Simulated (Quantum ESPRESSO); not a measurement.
## MnAu: cost and accuracy of cutoff, mesh and threshold together

Two starts of MnAu are run at each rung of cutoff, mesh and threshold together.

Main program and level: Quantum ESPRESSO 7.5; PBE; plane waves with GBRV 1.5 PBE potentials, no spin-orbit coupling (settings of the first rung).

**1. The structure**

It takes space group P4/mmm (No. 123, tetragonal). The conventional cell has a = 3.189 Å, b = 3.189 Å, c = 3.310 Å, α = 90.00°, β = 90.00°, γ = 90.00°. Nearest to Mn lie 8 Au at 2.80 Å. Nearest to Au lie 8 Mn at 2.80 Å. Farther neighbours are not listed.

The cell comes from Materials Project 2023-11-01, a database of computed structures, and need not be the stable phase.

**2. Rung 1, start ferro +**

pw.in

```
&CONTROL
  calculation = 'scf'
  prefix = 'pwscf'
  outdir = './tmp'
  pseudo_dir = './pseudo'
  disk_io = 'nowf'
/
&SYSTEM
  ibrav = 0
  celldm(1) = 8
  nat = 2
  ntyp = 2
  ecutwfc = 22
  ecutrho = 154
  nbnd = 22
  occupations = 'smearing'
  smearing = 'fd'
  degauss = 0.00734986
  nspin = 2
  starting_magnetization(1) = 0.2333
  starting_magnetization(2) = 0
/
&ELECTRONS
  conv_thr = 2d-06
  electron_maxstep = 150
  mixing_beta = 0.3
/
ATOMIC_SPECIES
Mn     54.9380 mn_pbe_v1.5.uspp.F.UPF
Au    196.9666 au_pbe_v1.uspp.F.UPF
CELL_PARAMETERS alat
   0.7532271170934    0.0000000000000    0.0000000000000
   0.0000000000000    0.7532271170934    0.0000000000000
   0.0000000000000    0.0000000000000    0.7818418225040
ATOMIC_POSITIONS crystal
Mn      0.5000000000    0.5000000000    0.5000000000
Au      0.0000000000    0.0000000000    0.0000000000
K_POINTS automatic
4 4 4 0 0 0
```

Launch:

```
> OMP_NUM_THREADS=1 mpirun -n 2 pw.x -nk 2 -in pw.in > pw.out
```

The program printed:

```text
Program PWSCF v.7.5 starts

     Message from routine setup:
     using ibrav=0 with symmetry is DISCOURAGED, use correct ibrav instead

     K-points division:     npool     =       2
     Subspace diagonalization in iterative solution of the eigenvalue problem:

     bravais-lattice index     =            0
     lattice parameter (alat)  =       8.0000  a.u.
     unit-cell volume          =     227.1124 (a.u.)^3
     number of atoms/cell      =            2
     number of atomic types    =            2
     number of electrons       =        26.00
     number of Kohn-Sham states=           22
     kinetic-energy cutoff     =      22.0000  Ry
     charge density cutoff     =     154.0000  Ry
     scf convergence threshold =      2.0E-06
     mixing beta               =       0.3000
     number of iterations used =            8  plain     mixing
     Exchange-correlation= SLA  PW   PBE  PBE
                           (   1   4   3   4   0   0   0)

     celldm(1)=   8.000000  celldm(2)=   0.000000  celldm(3)=   0.000000
     celldm(4)=   0.000000  celldm(5)=   0.000000  celldm(6)=   0.000000

     crystal axes: (cart. coord. in units of alat)
               a(1) = (   0.753227   0.000000   0.000000 )
               a(2) = (   0.000000   0.753227   0.000000 )
               a(3) = (   0.000000   0.000000   0.781842 )

     reciprocal axes: (cart. coord. in units 2 pi/alat)
               b(1) = (  1.327621  0.000000  0.000000 )
               b(2) = (  0.000000  1.327621  0.000000 )
               b(3) = (  0.000000  0.000000  1.279031 )

     PseudoPot. # 1 for Mn read from file:
     mn_pbe_v1.5.uspp.F.UPF
     Pseudo is Ultrasoft + core correction, Zval = 15.0

     PseudoPot. # 2 for Au read from file:
     au_pbe_v1.uspp.F.UPF
     Pseudo is Ultrasoft + core correction, Zval = 11.0

     atomic species   valence    mass     pseudopotential
     Mn               15.00    54.93800     Mn( 1.00)
     Au               11.00   196.96660     Au( 1.00)

     Starting magnetic structure
     atomic species   magnetization
     Mn              0.233
     Au              0.000

     16 Sym. Ops., with inversion, found

   Cartesian axes

     site n.     atom                  positions (alat units)
         1        Mn     tau(   1) = (   0.3766136   0.3766136   0.3909209  )
         2        Au     tau(   2) = (   0.0000000   0.0000000   0.0000000  )

     number of k points=    18  Fermi-Dirac smearing, width (Ry)=  0.0073
                       cart. coord. in units 2pi/alat
        k(    1) = (   0.0000000   0.0000000   0.0000000), wk =   0.0156250
        k(    2) = (   0.0000000   0.0000000   0.3197578), wk =   0.0312500
        k(    3) = (   0.0000000   0.0000000  -0.6395155), wk =   0.0156250
        k(    4) = (   0.0000000   0.3319052   0.0000000), wk =   0.0625000
        k(    5) = (   0.0000000   0.3319052   0.3197578), wk =   0.1250000
        [... 13 further k-points ...]

     Dense  grid:     7317 G-vectors     FFT dimensions: (  24,  24,  25)

     Smooth grid:     3147 G-vectors     FFT dimensions: (  18,  18,  20)

     Check: negative core charge=   -0.000041
     Generating pointlists ...
     new r_m :   0.2725 (alat units)  2.1802 (a.u.) for type    1
     new r_m :   0.2725 (alat units)  2.1802 (a.u.) for type    2

     Initial potential from superposition of free atoms

     starting charge      25.4998, renormalised to      26.0000
     Starting wfcs are   22 randomized atomic wfcs

     Self-consistent Calculation

     iteration #  1     ecut=    22.00 Ry     beta= 0.30
     Davidson diagonalization with overlap
     ethr =  1.00E-02,  avg # of iterations =  3.3

     total energy              =    -325.49298129 Ry
     estimated scf accuracy    <       0.89344420 Ry

     total magnetization       =     3.89 Bohr mag/cell
     absolute magnetization    =     3.91 Bohr mag/cell

     iteration #  2     ecut=    22.00 Ry     beta= 0.30
     Davidson diagonalization with overlap
     ethr =  3.44E-03,  avg # of iterations =  1.9

     total energy              =    -325.61148799 Ry
     estimated scf accuracy    <       0.06548140 Ry

     total magnetization       =     3.99 Bohr mag/cell
     absolute magnetization    =     4.04 Bohr mag/cell

     [... further iterations left out ...]

     iteration #  8     ecut=    22.00 Ry     beta= 0.30
     Davidson diagonalization with overlap
     ethr =  1.06E-07,  avg # of iterations =  2.2

     total energy              =    -325.63599523 Ry
     estimated scf accuracy    <       0.00001565 Ry

     total magnetization       =     4.31 Bohr mag/cell
     absolute magnetization    =     4.42 Bohr mag/cell

     iteration #  9     ecut=    22.00 Ry     beta= 0.30
     Davidson diagonalization with overlap
     ethr =  6.02E-08,  avg # of iterations =  1.2

     Magnetic moment per site  (integrated on atomic sphere of radius R)
     atom   1 (R=0.273)  charge= 13.5885  magn=  4.0621
     atom   2 (R=0.273)  charge=  9.1579  magn=  0.1242

     End of self-consistent calculation

     [... lines left out ...]
     the Fermi energy is    14.4291 ev

!    total energy              =    -325.63600484 Ry
     estimated scf accuracy    <       0.00000019 Ry
     smearing contrib. (-TS)   =      -0.00270409 Ry
     internal energy E=F+TS    =    -325.63330075 Ry

     The total energy is F=E-TS. E is the sum of the following terms:
     one-electron contribution =    -103.61245391 Ry
     hartree contribution      =      70.96134446 Ry
     xc contribution           =     -88.71049309 Ry
     ewald contribution        =    -204.27169821 Ry

     total magnetization       =     4.31 Bohr mag/cell
     absolute magnetization    =     4.42 Bohr mag/cell

     convergence has been achieved in   9 iterations

=------------------------------------------------------------------------------=
   JOB DONE.
=------------------------------------------------------------------------------=
```

Run time: 3.2 s. Hardware: 2 MPI ranks of Arm Neoverse V2, shared host; peak memory 0.15 GiB; 6.3 s of CPU time.

Spin moment in the atom's sphere by atom:

```
atom  spin moment in the atom's sphere (μB)
 Mn1                                   4.06
 Au2                                   0.12
```

Numbers from this step:

```yaml
magnetization: 4.309 μB
final_state: ferromagnetic
```

**3. Rung 1, start antiferro q=(1/2,1/2,0) +-**

The wavevector q is in fractions of the reciprocal vectors of the crystal's primitive cell, as the cells of these inputs are built from it; moments change sign between cells as cos(2π q·R).

pw.in

```
&CONTROL
  calculation = 'scf'
  prefix = 'pwscf'
  outdir = './tmp'
  pseudo_dir = './pseudo'
  disk_io = 'nowf'
/
&SYSTEM
  ibrav = 0
  celldm(1) = 8
  nat = 4
  ntyp = 3
  ecutwfc = 22
  ecutrho = 154
  nbnd = 35
  occupations = 'smearing'
  smearing = 'fd'
  degauss = 0.00734986
  nspin = 2
  starting_magnetization(1) = 0.2333
  starting_magnetization(2) = -0.2333
  starting_magnetization(3) = 0
/
&ELECTRONS
  conv_thr = 4d-06
  electron_maxstep = 150
  mixing_beta = 0.3
/
ATOMIC_SPECIES
Mn1    54.9380 mn_pbe_v1.5.uspp.F.UPF
Mn2    54.9380 mn_pbe_v1.5.uspp.F.UPF
Au    196.9666 au_pbe_v1.uspp.F.UPF
CELL_PARAMETERS alat
   1.5064542341868    0.0000000000000    0.0000000000000
   0.7532271170934    0.7532271170934    0.0000000000000
   0.0000000000000    0.0000000000000    0.7818418225040
ATOMIC_POSITIONS crystal
Mn1     0.0000000000    0.5000000000    0.5000000000
Mn2     0.5000000000    0.5000000000    0.5000000000
Au      0.0000000000    0.0000000000    0.0000000000
Au      0.5000000000    0.0000000000    0.0000000000
K_POINTS automatic
2 4 4 0 0 0
```

The program printed:

```text
     [... lines left out ...]
Program PWSCF v.7.5 starts
     [... lines left out ...]
     number of atoms/cell      =            4
     [... lines left out ...]
     number of electrons       =        52.00
     number of Kohn-Sham states=           35
     kinetic-energy cutoff     =      22.0000  Ry
     charge density cutoff     =     154.0000  Ry
     scf convergence threshold =      4.0E-06
     [... lines left out ...]
     16 Sym. Ops., with inversion, found ( 8 have fractional translation)
     [... lines left out ...]
     number of k points=    12  Fermi-Dirac smearing, width (Ry)=  0.0073
     [... lines left out ...]
     iteration # 11     ecut=    22.00 Ry     beta= 0.30
     [... lines left out ...]
     Magnetic moment per site  (integrated on atomic sphere of radius R)
     atom   1 (R=0.273)  charge= 13.5873  magn=  3.9809
     atom   2 (R=0.273)  charge= 13.5873  magn= -3.9809
     atom   3 (R=0.273)  charge=  9.1553  magn=  0.0000
     atom   4 (R=0.273)  charge=  9.1553  magn= -0.0000
     [... lines left out ...]
     the Fermi energy is    14.3789 ev
!    total energy              =    -651.26346954 Ry
     estimated scf accuracy    <       0.00000156 Ry
     smearing contrib. (-TS)   =      -0.00787391 Ry
     [... lines left out ...]
     total magnetization       =     0.00 Bohr mag/cell
     absolute magnetization    =     8.42 Bohr mag/cell
     convergence has been achieved in  11 iterations
```

The job ended after 9 s (2 MPI ranks; peak memory 0.24 GiB; 18 s of CPU time).

Spin moment in the atom's sphere by atom:

```
atom  spin moment in the atom's sphere (μB)
 Mn1                                   3.98
 Mn2                                  -3.98
 Au3                                   0.00
 Au4                                   0.00
```

Numbers from this step:

- magnetization: 0 μB
- final state: antiferromagnetic

**4. Rung 2, start ferro +**

pw.in

```
&CONTROL
  calculation = 'scf'
  prefix = 'pwscf'
  outdir = './tmp'
  pseudo_dir = './pseudo'
  disk_io = 'nowf'
/
&SYSTEM
  ibrav = 0
  celldm(1) = 8
  nat = 2
  ntyp = 2
  ecutwfc = 30
  ecutrho = 210
  nbnd = 22
  occupations = 'smearing'
  smearing = 'fd'
  degauss = 0.00734986
  nspin = 2
  starting_magnetization(1) = 0.2333
  starting_magnetization(2) = 0
/
&ELECTRONS
  conv_thr = 2d-07
  electron_maxstep = 150
  mixing_beta = 0.3
/
ATOMIC_SPECIES
Mn     54.9380 mn_pbe_v1.5.uspp.F.UPF
Au    196.9666 au_pbe_v1.uspp.F.UPF
CELL_PARAMETERS alat
   0.7532271170934    0.0000000000000    0.0000000000000
   0.0000000000000    0.7532271170934    0.0000000000000
   0.0000000000000    0.0000000000000    0.7818418225040
ATOMIC_POSITIONS crystal
Mn      0.5000000000    0.5000000000    0.5000000000
Au      0.0000000000    0.0000000000    0.0000000000
K_POINTS automatic
6 6 6 0 0 0
```

The program printed:

```text
     [... lines left out ...]
Program PWSCF v.7.5 starts
     [... lines left out ...]
     number of atoms/cell      =            2
     [... lines left out ...]
     number of electrons       =        26.00
     number of Kohn-Sham states=           22
     kinetic-energy cutoff     =      30.0000  Ry
     charge density cutoff     =     210.0000  Ry
     scf convergence threshold =      2.0E-07
     [... lines left out ...]
     16 Sym. Ops., with inversion, found
     [... lines left out ...]
     number of k points=    40  Fermi-Dirac smearing, width (Ry)=  0.0073
     [... lines left out ...]
     iteration #  9     ecut=    30.00 Ry     beta= 0.30
     [... lines left out ...]
     Magnetic moment per site  (integrated on atomic sphere of radius R)
     atom   1 (R=0.273)  charge= 13.6037  magn=  3.9624
     atom   2 (R=0.273)  charge=  9.1603  magn=  0.0913
     [... lines left out ...]
     the Fermi energy is    14.4951 ev
!    total energy              =    -326.17935470 Ry
     estimated scf accuracy    <       0.00000010 Ry
     smearing contrib. (-TS)   =      -0.00366633 Ry
     [... lines left out ...]
     total magnetization       =     4.15 Bohr mag/cell
     absolute magnetization    =     4.29 Bohr mag/cell
     convergence has been achieved in   9 iterations
```

The job ended after 8.2 s (2 MPI ranks; peak memory 0.19 GiB).

Read from the output:

```
magnetization  : 4.148 μB
final state    : ferromagnetic
largest moment : 3.962 μB
```

**5. Rung 2, start antiferro q=(1/2,1/2,0) +-**

pw.in

```
&CONTROL
  calculation = 'scf'
  prefix = 'pwscf'
  outdir = './tmp'
  pseudo_dir = './pseudo'
  disk_io = 'nowf'
/
&SYSTEM
  ibrav = 0
  celldm(1) = 8
  nat = 4
  ntyp = 3
  ecutwfc = 30
  ecutrho = 210
  nbnd = 35
  occupations = 'smearing'
  smearing = 'fd'
  degauss = 0.00734986
  nspin = 2
  starting_magnetization(1) = 0.2333
  starting_magnetization(2) = -0.2333
  starting_magnetization(3) = 0
/
&ELECTRONS
  conv_thr = 4d-07
  electron_maxstep = 150
  mixing_beta = 0.3
/
ATOMIC_SPECIES
Mn1    54.9380 mn_pbe_v1.5.uspp.F.UPF
Mn2    54.9380 mn_pbe_v1.5.uspp.F.UPF
Au    196.9666 au_pbe_v1.uspp.F.UPF
CELL_PARAMETERS alat
   1.5064542341868    0.0000000000000    0.0000000000000
   0.7532271170934    0.7532271170934    0.0000000000000
   0.0000000000000    0.0000000000000    0.7818418225040
ATOMIC_POSITIONS crystal
Mn1     0.0000000000    0.5000000000    0.5000000000
Mn2     0.5000000000    0.5000000000    0.5000000000
Au      0.0000000000    0.0000000000    0.0000000000
Au      0.5000000000    0.0000000000    0.0000000000
K_POINTS automatic
3 6 6 0 0 0
```

The program printed:

```text
     [... lines left out ...]
Program PWSCF v.7.5 starts
     [... lines left out ...]
     number of atoms/cell      =            4
     [... lines left out ...]
     number of electrons       =        52.00
     number of Kohn-Sham states=           35
     kinetic-energy cutoff     =      30.0000  Ry
     charge density cutoff     =     210.0000  Ry
     scf convergence threshold =      4.0E-07
     [... lines left out ...]
     16 Sym. Ops., with inversion, found ( 8 have fractional translation)
     [... lines left out ...]
     number of k points=    24  Fermi-Dirac smearing, width (Ry)=  0.0073
     [... lines left out ...]
     iteration # 12     ecut=    30.00 Ry     beta= 0.30
     [... lines left out ...]
     Magnetic moment per site  (integrated on atomic sphere of radius R)
     atom   1 (R=0.273)  charge= 13.5962  magn=  3.9784
     atom   2 (R=0.273)  charge= 13.5961  magn= -3.9784
     atom   3 (R=0.273)  charge=  9.1586  magn=  0.0000
     atom   4 (R=0.273)  charge=  9.1586  magn= -0.0000
     [... lines left out ...]
     the Fermi energy is    14.5874 ev
!    total energy              =    -652.34868164 Ry
     estimated scf accuracy    <       0.00000012 Ry
     smearing contrib. (-TS)   =      -0.00798539 Ry
     [... lines left out ...]
     total magnetization       =    -0.00 Bohr mag/cell
     absolute magnetization    =     8.40 Bohr mag/cell
     convergence has been achieved in  12 iterations
```

It took 26 s on 2 MPI ranks; peak memory 0.24 GiB; 52 s of CPU time.

This step gave:

- magnetization: 0 μB
- final state: antiferromagnetic
- largest moment: 3.978 μB

**6. Rung 3, start ferro +**

pw.in

```
&CONTROL
  calculation = 'scf'
  prefix = 'pwscf'
  outdir = './tmp'
  pseudo_dir = './pseudo'
  disk_io = 'nowf'
/
&SYSTEM
  ibrav = 0
  celldm(1) = 8
  nat = 2
  ntyp = 2
  ecutwfc = 40
  ecutrho = 280
  nbnd = 22
  occupations = 'smearing'
  smearing = 'fd'
  degauss = 0.00734986
  nspin = 2
  starting_magnetization(1) = 0.2333
  starting_magnetization(2) = 0
/
&ELECTRONS
  conv_thr = 4d-09
  electron_maxstep = 150
  mixing_beta = 0.3
/
ATOMIC_SPECIES
Mn     54.9380 mn_pbe_v1.5.uspp.F.UPF
Au    196.9666 au_pbe_v1.uspp.F.UPF
CELL_PARAMETERS alat
   0.7532271170934    0.0000000000000    0.0000000000000
   0.0000000000000    0.7532271170934    0.0000000000000
   0.0000000000000    0.0000000000000    0.7818418225040
ATOMIC_POSITIONS crystal
Mn      0.5000000000    0.5000000000    0.5000000000
Au      0.0000000000    0.0000000000    0.0000000000
K_POINTS automatic
8 8 8 0 0 0
```

The program printed:

```text
     [... lines left out ...]
Program PWSCF v.7.5 starts
     [... lines left out ...]
     number of atoms/cell      =            2
     [... lines left out ...]
     number of electrons       =        26.00
     number of Kohn-Sham states=           22
     kinetic-energy cutoff     =      40.0000  Ry
     charge density cutoff     =     280.0000  Ry
     scf convergence threshold =      4.0E-09
     [... lines left out ...]
     16 Sym. Ops., with inversion, found
     [... lines left out ...]
     number of k points=    75  Fermi-Dirac smearing, width (Ry)=  0.0073
     [... lines left out ...]
     iteration # 11     ecut=    40.00 Ry     beta= 0.30
     [... lines left out ...]
     Magnetic moment per site  (integrated on atomic sphere of radius R)
     atom   1 (R=0.273)  charge= 13.6003  magn=  3.9608
     atom   2 (R=0.273)  charge=  9.1605  magn=  0.0814
     [... lines left out ...]
     the Fermi energy is    14.4568 ev
!    total energy              =    -326.20009636 Ry
     estimated scf accuracy    <          1.9E-09 Ry
     smearing contrib. (-TS)   =      -0.00293491 Ry
     [... lines left out ...]
     total magnetization       =     4.13 Bohr mag/cell
     absolute magnetization    =     4.29 Bohr mag/cell
     convergence has been achieved in  11 iterations
```

It took 20 s on 2 MPI ranks; peak memory 0.31 GiB.

Numbers from this step:

- magnetization: 4.128 μB
- final state: ferromagnetic
- largest moment: 3.961 μB

**7. Rung 3, start antiferro q=(1/2,1/2,0) +-**

pw.in

```
&CONTROL
  calculation = 'scf'
  prefix = 'pwscf'
  outdir = './tmp'
  pseudo_dir = './pseudo'
  disk_io = 'nowf'
/
&SYSTEM
  ibrav = 0
  celldm(1) = 8
  nat = 4
  ntyp = 3
  ecutwfc = 40
  ecutrho = 280
  nbnd = 35
  occupations = 'smearing'
  smearing = 'fd'
  degauss = 0.00734986
  nspin = 2
  starting_magnetization(1) = 0.2333
  starting_magnetization(2) = -0.2333
  starting_magnetization(3) = 0
/
&ELECTRONS
  conv_thr = 8d-09
  electron_maxstep = 150
  mixing_beta = 0.3
/
ATOMIC_SPECIES
Mn1    54.9380 mn_pbe_v1.5.uspp.F.UPF
Mn2    54.9380 mn_pbe_v1.5.uspp.F.UPF
Au    196.9666 au_pbe_v1.uspp.F.UPF
CELL_PARAMETERS alat
   1.5064542341868    0.0000000000000    0.0000000000000
   0.7532271170934    0.7532271170934    0.0000000000000
   0.0000000000000    0.0000000000000    0.7818418225040
ATOMIC_POSITIONS crystal
Mn1     0.0000000000    0.5000000000    0.5000000000
Mn2     0.5000000000    0.5000000000    0.5000000000
Au      0.0000000000    0.0000000000    0.0000000000
Au      0.5000000000    0.0000000000    0.0000000000
K_POINTS automatic
4 8 8 0 0 0
```

The program printed:

```text
     [... lines left out ...]
Program PWSCF v.7.5 starts
     [... lines left out ...]
     number of atoms/cell      =            4
     [... lines left out ...]
     number of electrons       =        52.00
     number of Kohn-Sham states=           35
     kinetic-energy cutoff     =      40.0000  Ry
     charge density cutoff     =     280.0000  Ry
     scf convergence threshold =      8.0E-09
     [... lines left out ...]
     16 Sym. Ops., with inversion, found ( 8 have fractional translation)
     [... lines left out ...]
     number of k points=    45  Fermi-Dirac smearing, width (Ry)=  0.0073
     [... lines left out ...]
     iteration # 13     ecut=    40.00 Ry     beta= 0.30
     [... lines left out ...]
     Magnetic moment per site  (integrated on atomic sphere of radius R)
     atom   1 (R=0.273)  charge= 13.5924  magn=  3.9730
     atom   2 (R=0.273)  charge= 13.5925  magn= -3.9730
     atom   3 (R=0.273)  charge=  9.1597  magn= -0.0000
     atom   4 (R=0.273)  charge=  9.1597  magn=  0.0000
     [... lines left out ...]
     the Fermi energy is    14.5516 ev
!    total energy              =    -652.38932339 Ry
     estimated scf accuracy    <          3.1E-09 Ry
     smearing contrib. (-TS)   =      -0.00799067 Ry
     [... lines left out ...]
     total magnetization       =     0.00 Bohr mag/cell
     absolute magnetization    =     8.39 Bohr mag/cell
     convergence has been achieved in  13 iterations
```

It took 77 s on 2 MPI ranks; peak memory 0.45 GiB; 2.6 min of CPU time.

This step gave:

```
magnetization  : 0 μB
final state    : antiferromagnetic
largest moment : 3.973 μB
```

(Continued in part 2 of 2.)

[Logs and program files are shortened in this print: banners, set-up blocks, solver, clock and traceback lines can be left out without a mark of their own.]

[Logs are printed without paths, hosts, clocks, repeated set-up lines and the standing remarks that a program may print on its own settings, such as how far it seeks lower states.]

[Hosts, paths, dates, database ids (printed as entryN), source tags and the programs' standing remarks are cut or masked in the printed files.]

[Where a cell is said to come from a database of computed structures, the database is the Materials Project.]
